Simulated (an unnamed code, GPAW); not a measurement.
## Energy-loss spectra of SrGe2N2 (model structure) at finite momentum

What would EELS show for SrGe2N2 (model structure) at finite q? The structure is a model built here, which may or may not match a known phase. The cell is first relaxed with the unnamed code.

Calculated with GPAW 26.7.0; DFT, revPBE, plane-wave PAW (GPAW data sets), scalar-relativistic, RPA, finite momentum transfer.

Most raw output is cut from this account.

## Step 1: The structure

The cell holds 5 atoms: 1 Sr, 2 Ge and 2 N. Cell: a = 3.316 Å, b = 3.316 Å, c = 34.551 Å, α = 90.0°, β = 90.0°, γ = 120.0°. All Pb replaced by Ge in a single layer of SrPb2N2. Vacuum lies along c. The height across the vacuum is the one that the program set for its solve, not the one typed.

## Step 2: Relaxation

The structure was built or cut out here, so it is relaxed before any spectrum is computed.

This step: DFT, revPBE, plane-wave PAW, default files, scalar-relativistic, relaxation (unnamed code).

input.yaml

```yaml
crystal:
  lattice:
    - [3.31588164, 0.0, 0.0]
    - [-1.65794083, 2.87163774, 0.0]
    - [0.0, 0.0, 21.80736046]
  atoms:
    - { symbol: Sr, position: [0.66666667, 0.33333333, 0.5] }
    - { symbol: Ge, position: [0.0, 0.0, 0.37675559] }
    - { symbol: Ge, position: [0.33333333, 0.66666667, 0.62324441] }
    - { symbol: "N", position: [0.0, 0.0, 0.5693764] }
    - { symbol: "N", position: [0.33333333, 0.66666667, 0.4306236] }
  periodic: [true, true, false]
kpoints:
  mp_grid: { grid: [8, 8, 1] }
scf:
  occupations: { method: fermi_dirac, width: 0.05 }
hamiltonian:
  xc: revpbe
output:
  forces: true
  stress: true
  write_density: true
  write_potential: true
  elf: true
  volumetric_format: npy
relax:
  f_tol: 0.02
  max_steps: 50
  cell: {}
```

On the command line:

```console
$ dft run input.yaml --threads 1 --pin off --max-ram 4096MiB --backend cpu --events-out ev --progress --plain --runs-dir out
```

The job ended after 38 s (1 thread of Arm Neoverse V2, shared host; peak memory 0.54 GiB).

With the open boundary the program solves in a cell lengthened to 34.6 Å along the normal; volumes below are of that cell.

The steps of the relaxation:

```csv
step,energy less that of the first step (eV),largest force component (eV/Å),volume (Å³)
1,0.0000,2.0884,328.99
2,-0.4051,0.2829,334.49
3,-0.3714,0.7830,322.88
4,-0.4289,0.0027,328.92
5,-0.4291,0.0042,328.50
6*,-0.4290,0.0042,328.50
```

Relaxation steps marked * repeat the geometry before them on a plane-wave basis chosen anew for their cell, so energy and pressure can jump there. Relaxation step 3 was tried and not accepted.

The run keeps the 12 symmetry operations that it works with, so distortions that break them were not tested.

```csv
cell as run,before,after,change
a (Å),3.316,3.313,-0.1 %
b (Å),3.316,3.313,-0.1 %
```

The atoms that moved most (Å, along periodic axes as changes of fractional coordinates times the final cell, across vacuum about the mean position):

```csv
atom,dx,dy,dz,length
N4,0.000,0.000,0.239,0.239
N5,0.000,0.000,-0.239,0.239
Ge2,0.000,0.000,-0.152,0.152
Ge3,0.000,0.000,0.152,0.152
```

The relaxed structure:

```
Sr Ge N
1.0
     3.31341    0.00000    0.00000
    -1.65671    2.86950    0.00000
     0.00000    0.00000   34.55054
Sr Ge N
1 2 2
Cartesian
  1.6567 0.9565 10.9037
  0.0000 0.0000 8.0637
  0.0000 1.9130 13.7436
  0.0000 0.0000 12.6555
  0.0000 1.9130 9.1519
```

The relaxation ends with a largest force component of 0.0042 eV/Å.

## Step 3: Ground state

First the ground state: is it a metal or has it a gap?

This step: DFT, revPBE, plane-wave PAW (GPAW data sets), scalar-relativistic, ground state (GPAW 26.7.0).

The cell differs from the one that the last finished run ended in (c 34.551 → 21.807 Å).

gs.py

```python
from ase import Atoms
from ase.dft.bandgap import bandgap
from gpaw import GPAW, PW, FermiDirac

atoms = Atoms(['Sr', 'Ge', 'Ge', 'N', 'N'],
              cell=[[3.31341462, 0.00000001, 0.00000000],
                    [-1.65670731, 2.86950123, 0.00000000],
                    [0.00000000, 0.00000000, 21.80736046]],
              scaled_positions=[[0.66666667, 0.33333333, 0.50000000],
                                [1.00000000, 1.00000000, 0.36977088],
                                [0.33333333, 0.66666667, 0.63022912],
                                [1.00000000, 1.00000000, 0.58033182],
                                [0.33333333, 0.66666667, 0.41966818]],
              pbc=[True, True, False])
atoms.calc = GPAW(mode=PW(400), xc='revPBE', kpts={'size': (8, 8, 1), 'gamma': True},
                  occupations=FermiDirac(0.05), maxiter=150, txt='gs.txt')
print('energy (eV)', atoms.get_potential_energy())
print('Fermi level (eV)', atoms.calc.get_fermi_level())
print('valence electrons', atoms.calc.get_number_of_electrons())
print('gap (eV)', bandgap(atoms.calc, output=None)[0])
print('direct gap (eV)', bandgap(atoms.calc, direct=True, output=None)[0])
atoms.calc.write('gs.gpw')
```

On the command line:

```console
$ OMP_NUM_THREADS=1 python gs.py
```

Numbers from this step:

- energy: -22.83 eV
- Fermi energy: 0.1492 eV
- gap on the k-mesh: 1.570 eV
- direct gap on the mesh: 1.695 eV
- electrons: 28

There is a gap, 1.57 eV on this mesh (points off the mesh can give less).

## Step 4: Bands for the response

At the fixed density, many empty bands are solved on the mesh of the response, since the spectrum sums over them.

This step: DFT, revPBE, plane-wave PAW (GPAW data sets), scalar-relativistic, bands at fixed density (GPAW 26.7.0).

nscf.py

```python
from ase.dft.bandgap import bandgap
from gpaw import GPAW, FermiDirac

calc = GPAW('gs.gpw').fixed_density(kpts={'size': (14, 14, 1), 'gamma': True}, nbands=64, convergence={'bands': 58},
                                    occupations=FermiDirac(0.001), txt='nscf.txt')
print('gap (eV)', bandgap(calc, output=None)[0])
print('direct gap (eV)', bandgap(calc, direct=True, output=None)[0])
print('top band over the Fermi level (eV)', min(calc.get_eigenvalues(kpt=k)[57] for k in range(len(calc.get_ibz_k_points()))) - calc.get_fermi_level())
calc.write('full.gpw', mode='all')
```

On the command line:

```console
$ OMP_NUM_THREADS=1 python nscf.py
```

## Step 5: Loss at finite momentum

The inverse dielectric function at finite momentum is what electrons and inelastic X-rays measure.

This step: DFT, revPBE, plane-wave PAW (GPAW data sets), scalar-relativistic, RPA, finite momentum transfer (GPAW 26.7.0).

eels.py

```python
import numpy as np
from gpaw.response.df import DielectricFunction

df = DielectricFunction('full.gpw', frequencies={'type': 'nonlinear', 'domega0': 0.03, 'omega2': 8},
                        ecut=50,
                        eta=0.2,
                        nbands=58,
                        truncation='2D',
                        txt='df.txt')
for i, q_c in enumerate([[0.0000000000, 0.0714285714, 0.0000000000], [0.0000000000, 0.1428571429, 0.0000000000], [0.0000000000, 0.3571428571, 0.0000000000], [0.0000000000, 0.5000000000, 0.0000000000], [0.0000000000, 0.7142857143, 0.0000000000], [0.0000000000, 1.0000000000, 0.0000000000]]):
    df.get_eels_spectrum(xc='RPA', q_c=np.array(q_c), filename=f'eels_{i}.csv')
```

On the command line:

```console
$ OMP_NUM_THREADS=1 python eels.py
```

This step gave:

- centre of weight of the strongest loss peak in the window: 11.03 eV

The loss function −Im 1/ε(q,E) has structure finer than the step of the table below, so its rows give means over 0.5 eV, whole bins alone (the curve runs from 0 to 19.1 eV). Peaks (eV: height): q = 0.16 Å⁻¹ 10.95: 1.70; q = 0.31 Å⁻¹ 11.33: 0.891; q = 1.09 Å⁻¹ 11.25: 0.238; q = 1.56 Å⁻¹ 6.99: 0.0934, 14.22: 0.219.

The momentum lies along (0.00, 1.00, 0.00); shown as far as the bands summed reach, 19 eV; for a sheet the height is as the program scales it; sum at mesh points, not converged in k. Table of loss function −Im 1/ε(q,E) by energy loss; means over each step:

```csv
energy loss (eV),q = 0.16 Å⁻¹,q = 0.31 Å⁻¹,q = 0.78 Å⁻¹,q = 1.09 Å⁻¹,q = 1.56 Å⁻¹
0.5,0.00198,0.00119,7.5e-4,6.1e-4,4.2e-4
1.0,0.00423,0.00255,0.00166,0.00136,9.3e-4
1.5,0.00737,0.00450,0.00333,0.00283,0.00180
2.0,0.0139,0.00892,0.00790,0.00605,0.00397
2.5,0.0307,0.0219,0.0150,0.0118,0.00765
3.0,0.0630,0.0410,0.0287,0.0205,0.0189
3.5,0.101,0.0642,0.0486,0.0397,0.0320
4.0,0.143,0.0808,0.0579,0.0555,0.0370
4.5,0.171,0.0832,0.0480,0.0426,0.0296
5.0,0.198,0.0997,0.0528,0.0472,0.0319
5.5,0.255,0.130,0.0700,0.0676,0.0433
6.0,0.323,0.168,0.0924,0.0828,0.0612
6.5,0.335,0.193,0.117,0.104,0.0800
7.0,0.407,0.218,0.137,0.122,0.0908
7.5,0.471,0.241,0.147,0.108,0.0719
8.0,0.618,0.302,0.152,0.103,0.0556
8.5,0.766,0.351,0.154,0.0987,0.0538
9.0,0.810,0.365,0.163,0.109,0.0702
9.5,0.894,0.414,0.178,0.124,0.0949
10.0,1.13,0.511,0.206,0.149,0.123
10.5,1.37,0.628,0.268,0.191,0.120
11.0,1.62,0.827,0.323,0.222,0.123
11.5,1.31,0.879,0.318,0.223,0.119
12.0,1.13,0.842,0.308,0.198,0.111
12.5,0.959,0.787,0.310,0.192,0.122
13.0,0.826,0.723,0.306,0.195,0.139
13.5,0.716,0.631,0.292,0.214,0.168
14.0,0.724,0.610,0.310,0.240,0.210
14.5,0.632,0.638,0.358,0.266,0.201
15.0,0.574,0.612,0.387,0.281,0.165
15.5,0.631,0.632,0.393,0.265,0.148
16.0,0.627,0.657,0.368,0.252,0.150
16.5,0.585,0.662,0.368,0.260,0.166
17.0,0.506,0.631,0.410,0.277,0.179
17.5,0.417,0.548,0.425,0.293,0.183
18.0,0.373,0.477,0.419,0.289,0.185
18.5,0.346,0.427,0.431,0.295,0.203
```

## Step 6: Results

* centre of weight of the strongest loss peak in the window (loss at finite momentum, q = 0.16 per Å): 11.0 eV

In words: At q = 0.16 Å⁻¹ the loss function has distinct maxima near 10.9 eV and 15.6 eV. Heights and fine structure depend on the k-mesh and the broadening typed. The window ends at 19 eV, and stronger loss can lie above it. Excitons are missing, and the revPBE gap shifts the onset of loss.

[Machine, clock and banner lines and Python warnings are left out of the logs.]

[Logs are printed without paths, hosts, clocks, repeated set-up lines and the standing remarks that a program may print on its own settings, such as how far it seeks lower states.]

[Hosts, paths, dates, database ids (printed as entryN), source tags and the programs' standing remarks are cut or masked in the printed files.]
